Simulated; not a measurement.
## SrCoO3: parallel and opposed starts

Does SrCoO3 prefer parallel or opposed moments?

Calculated with an electronic-structure code; PBEsol with U = 3.5 eV on Co d; plane-wave spin-polarised DFT, collinear, PAW, self-consistent single point; PAW set soft_1.

Report form: the programs' logs are mostly left out.

### 1. The starting structure

Symmetry: Pm-3m, No. 221, cubic system. The conventional cell has a = 3.829 Å, b = 3.829 Å, c = 3.829 Å, α = 90.00°, β = 90.00°, γ = 90.00°. Nearest to Sr lie 12 O at 2.71 Å. Nearest to Co lie 6 O at 1.91 Å. O has 2 Co at 1.91 Å and 4 Sr at 2.71 Å nearest. Farther neighbours and most contacts between anions are not listed.

As a file:

```cif
data_structure
_symmetry_space_group_name_H-M 'P 1'
_symmetry_Int_Tables_number 1
_cell_length_a 3.8289
_cell_length_b 3.8289
_cell_length_c 3.8289
_cell_angle_alpha 90.000
_cell_angle_beta 90.000
_cell_angle_gamma 90.000
_cell_volume 56.13
loop_
_atom_site_label
_atom_site_type_symbol
_atom_site_fract_x
_atom_site_fract_y
_atom_site_fract_z
_atom_site_occupancy
Sr1 Sr 0.00000 0.00000 0.00000 1
Co2 Co 0.50000 0.50000 0.50000 1
O3 O 0.50000 0.50000 0.00000 1
O4 O 0.00000 0.50000 0.50000 1
O5 O 0.50000 0.00000 0.50000 1
```

### 2. Order 1, typed as ferro +

The density is converged from the given moments; the state reached depends on that start.

All moments start parallel, the simplest order.

File input.yaml:

```yaml
crystal:
  lattice:
    - [3.8289, 0.0, 0.0]
    - [0.0, 3.8289, 0.0]
    - [0.0, 0.0, 3.8289]
  atoms:
    - { symbol: Sr, position: [0.0, 0.0, 0.0] }
    - { symbol: Co, position: [0.5, 0.5, 0.5], spin: 3.0 }
    - { symbol: O, position: [0.5, 0.5, 0.0] }
    - { symbol: O, position: [0.0, 0.5, 0.5] }
    - { symbol: O, position: [0.5, 0.0, 0.5] }
magnetization:
  spin_polarized: true
kpoints:
  mp_grid: { grid: [8, 8, 8] }
hamiltonian:
  xc: pbesol
  hubbard:
    sites: [{ species: Co, l: d, u_eff: 3.5 }]
    projectors: ortho-atomic
  pseudopotentials: { kind: paw, paw: { folder: soft_1 }, xc_functional: pbe }
scf:
  occupations: { method: fermi_dirac, width: 0.05 }
checkpoint:
  write: ground.run
  compress: false
  write_wavefunctions: false
  write_every: 100000
```

On the command line:

```bash
dft run input.yaml --threads 4 --pin off --max-ram 8192MiB --backend cpu --events-out ev --progress --plain --runs-dir out
```

Run time: 4.1 min. Hardware: 4 threads of Arm Neoverse V1, shared host; peak memory 2.3 GiB; 16 min of CPU time.

Site moment by atom:

```csv
atom,site moment (μB)
Sr1,0.01
Co2,2.22
O3,0.12
O4,0.12
O5,0.12
```

The run ends ferromagnetic, with moments up to 2.22 μB.

### 3. Run 2 (antiferro q=(1/2,1/2,1/2) +−)

Wavevectors q are in fractions of the reciprocal vectors of the first cell as typed.

Now an order with opposed moments, at the same cutoff and smearing.

The shells start from the occupation matrices of the lowest run so far, in the hope that the orders share one orbital state.

The cell is doubled to 10 atoms to hold this order.

File input.yaml:

```yaml
crystal:
  lattice:
    - [7.6578, 0.0, 0.0]
    - [3.8289, 3.8289, 0.0]
    - [3.8289, 0.0, 3.8289]
  atoms:
    - { symbol: Sr, position: [0.0, 0.0, 0.0] }
    - { symbol: Sr, position: [0.5, 0.0, 0.0] }
    - { symbol: Co, position: [0.75, 0.5, 0.5], spin: 3.0 }
    - { symbol: Co, position: [0.25, 0.5, 0.5], spin: -3.0 }
    - { symbol: O, position: [0.0, 0.5, 0.0] }
    - { symbol: O, position: [0.5, 0.5, 0.0] }
    - { symbol: O, position: [0.5, 0.5, 0.5] }
    - { symbol: O, position: [0.0, 0.5, 0.5] }
    - { symbol: O, position: [0.0, 0.0, 0.5] }
    - { symbol: O, position: [0.5, 0.0, 0.5] }
magnetization:
  spin_polarized: true
kpoints:
  mp_grid: { grid: [4, 8, 8] }
hamiltonian:
  xc: pbesol
  hubbard:
    occupation_matrices:
      a1_more:
        matrix:
          - [0.8416, -0.0019, 0.0019, 0.0, -0.0037]
          - [-0.0019, 0.9979, 0.0, -0.0032, 0.0]
          - [0.0019, 0.0, 0.9979, -0.0032, 0.0]
          - [0.0, -0.0032, -0.0032, 0.8416, 0.0]
          - [-0.0037, 0.0, 0.0, 0.0, 0.9979]
      a1_less:
        matrix:
          - [0.3375, -0.0218, 0.0218, 0.0, -0.0436]
          - [-0.0218, 0.5827, -0.1983, -0.0377, -0.1983]
          - [0.0218, -0.1983, 0.5825, -0.0378, 0.1981]
          - [0.0, -0.0377, -0.0378, 0.3375, 0.0]
          - [-0.0436, -0.1983, 0.1981, 0.0, 0.5825]
    sites:
      - { site: 2, l: d, u_eff: 3.5, starting_ns: [{ spin: up, occupation_matrix: a1_more }, { spin: down, occupation_matrix: a1_less }] }
      - { site: 3, l: d, u_eff: 3.5, starting_ns: [{ spin: up, occupation_matrix: a1_less }, { spin: down, occupation_matrix: a1_more }] }
    projectors: ortho-atomic
  pseudopotentials: { kind: paw, paw: { folder: soft_1 }, xc_functional: pbe }
scf:
  occupations: { method: fermi_dirac, width: 0.05 }
  lower_state_search: "off"
checkpoint:
  write: ground.run
  compress: false
  write_wavefunctions: false
  write_every: 100000
```

It took 22 s on 4 threads; peak memory 1.4 GiB.

Site moment by atom:

```csv
atom,site moment (μB)
Sr1,0.00
Sr2,0.00
Co3,2.22
Co4,-2.22
O5,0.00
O6,0.00
O7,0.00
O8,0.00
O9,0.00
O10,0.00
```

The run ends antiferromagnetic, with moments up to 2.22 μB, 43.9 meV an atom above the first run in free energy.

### 4. Order 3, typed as antiferro q=(0,0,1/2) +−

A self-consistent run from these starting moments shows which magnetic state they lead to.

To compare like with like, the orbital state of the lowest run so far is carried over.

This order needs a doubled cell of 10 atoms.

This run holds the same structure in another cell (a 7.658 → 3.829 Å, b 5.415 → 3.829 Å, c 5.415 → 7.658 Å, α 60.0 → 90.0°, β 45.0 → 90.0°, γ 45.0 → 90.0°).

input.yaml, the sections that differ from step 3:

```yaml
crystal:
  lattice:
    - [3.8289, 0.0, 0.0]
    - [0.0, 3.8289, 0.0]
    - [0.0, 0.0, 7.6578]
  atoms:
    - { symbol: Sr, position: [0.0, 0.0, 0.0] }
    - { symbol: Sr, position: [0.0, 0.0, 0.5] }
    - { symbol: Co, position: [0.5, 0.5, 0.25], spin: 3.0 }
    - { symbol: Co, position: [0.5, 0.5, 0.75], spin: -3.0 }
    - { symbol: O, position: [0.5, 0.5, 0.0] }
    - { symbol: O, position: [0.5, 0.5, 0.5] }
    - { symbol: O, position: [0.0, 0.5, 0.25] }
    - { symbol: O, position: [0.0, 0.5, 0.75] }
    - { symbol: O, position: [0.5, 0.0, 0.25] }
    - { symbol: O, position: [0.5, 0.0, 0.75] }
kpoints:
  mp_grid: { grid: [8, 8, 4] }
# magnetization, hamiltonian, scf, checkpoint: as in step 3
```

Wall time 57 s (4 threads); peak memory 1.4 GiB.

Site moment by atom:

```csv
atom,site moment (μB)
Sr1,0.00
Sr2,0.00
Co3,2.31
Co4,-2.31
O5,0.00
O6,0.00
O7,0.08
O8,-0.08
O9,0.08
O10,-0.08
```

The run ends antiferromagnetic, with moments up to 2.31 μB, 14.5 meV an atom above the first run in free energy.

### 5. Order 4, typed as antiferro q=(0,1/2,1/2) +−

The shells start from the occupation matrices of the lowest run so far, in the hope that the orders share one orbital state.

The cell is doubled to 10 atoms to hold this order.

This run holds the same structure in another cell (b 3.829 → 7.658 Å, c 7.658 → 5.415 Å, α 90.0 → 45.0°).

input.yaml, the sections that differ from step 4:

```yaml
crystal:
  lattice:
    - [3.8289, 0.0, 0.0]
    - [0.0, 7.6578, 0.0]
    - [0.0, 3.8289, 3.8289]
  atoms:
    - { symbol: Sr, position: [0.0, 0.0, 0.0] }
    - { symbol: Sr, position: [0.0, 0.5, 0.0] }
    - { symbol: Co, position: [0.5, 0.0, 0.5], spin: 3.0 }
    - { symbol: Co, position: [0.5, 0.5, 0.5], spin: -3.0 }
    - { symbol: O, position: [0.5, 0.25, 0.0] }
    - { symbol: O, position: [0.5, 0.75, 0.0] }
    - { symbol: O, position: [0.0, 0.0, 0.5] }
    - { symbol: O, position: [0.0, 0.5, 0.5] }
    - { symbol: O, position: [0.5, 0.75, 0.5] }
    - { symbol: O, position: [0.5, 0.25, 0.5] }
kpoints:
  mp_grid: { grid: [8, 4, 8] }
# magnetization, hamiltonian, scf, checkpoint: as in step 4
```

Elapsed: 59 s, on 4 threads; peak memory 1.4 GiB.

The program warns that the typed orbital occupations were not kept in this run.

The run ends antiferromagnetic, with moments up to 2.30 μB, 24.1 meV an atom above the first run in free energy.

### 6. Energies of the orders

Lowest of the starts tried; no proof of the ground state. Ranking, by row:

```csv
typed order,final state,order kept,energy over the lowest (meV an atom),energy (meV a magnetic atom),largest moment (μB),net moment (μB a cell),atoms
ferro +,ferromagnetic,yes,0,0,2.218,2.808,5
"antiferro q=(0,0,1/2) +-",antiferromagnetic,yes,14.49,72.44,2.313,0,10
"antiferro q=(0,1/2,1/2) +-",antiferromagnetic,yes,24.14,120.7,2.301,0,10
"antiferro q=(1/2,1/2,1/2) +-",antiferromagnetic,yes,43.88,219.4,2.216,0,10
```

### 7. Do the couplings give these energies?

Couplings from a run on the lowest state (constrained moments), the nearest shells, then any above a tenth of the largest J:

```csv
pair,distance (Å),mean J (meV),range within the shell (meV)
Co–Co,3.83,31.3,0
Co–Co,5.41,-1.43,0.93
Co–Co,6.63,0.00976,0.32
Co–Co,7.66,0.858,0
Co–Co,8.56,-0.391,0.040
Co–Co,9.38,0.172,0.18
```

With E = −Σ J e·e over ordered pairs, summed pair by pair out to 10.83 Å, the orders cost (meV a magnetic atom):

```csv
typed order,self-consistent,from the couplings
ferro +,0.0,0.0
"antiferro q=(0,0,1/2) +-",72.4,101.8
"antiferro q=(0,1/2,1/2) +-",120.7,220.7
"antiferro q=(1/2,1/2,1/2) +-",219.4,357.3
```

### 8. Summary of results

```
lowest state found                : ferromagnetic (typed ferro +)
largest site moment in that state : 2.22 μB
net moment a cell in that state   : 2.81 μB
next state                        : antiferromagnetic, 72.4 meV a magnetic atom higher
```

What this shows: Of the runs that finished, the ferromagnetic state from the start «ferro +» lies lowest, with moments up to 2.22 μB, 72 meV a magnetic atom below the next, an antiferromagnetic state. The moments on Co change by no more than 5 % between the orders, so they keep their size. Some runs did not keep the orbital occupations they were started from; how far that moves their energies was not tested. The couplings rank the orders as the self-consistent runs do; the largest miss is 138 meV, on an order at 219 meV.

To bear in mind: Only free energies at a smearing of 0.05 eV are compared; with states at the Fermi level the differences shift at zero width. Only 4 distinct collinear end states were compared; further patterns, canted and longer-period orders are not in the ranking. The cell is a database entry; whether it is the phase that this substance takes at low temperature was not checked, so the results belong to this structure alone. This state has no gap, for one spin at least. Whether the real crystal is a metal was not checked: correlation or a distortion that this level or cell lacks can open a gap in such compounds, and a U can create order in a metal.

[Logs and program files are shortened in this print: banners, set-up blocks, solver, clock and traceback lines can be left out without a mark of their own.]

[Logs are printed without paths, hosts, clocks, repeated set-up lines and the standing remarks that a program may print on its own settings, such as how far it seeks lower states.]

[Hosts, paths, dates, database ids (printed as entryN), source tags and the programs' standing remarks are cut or masked in the printed files.]

[Where a cell is said to come from a database of computed structures, the database is the Materials Project.]
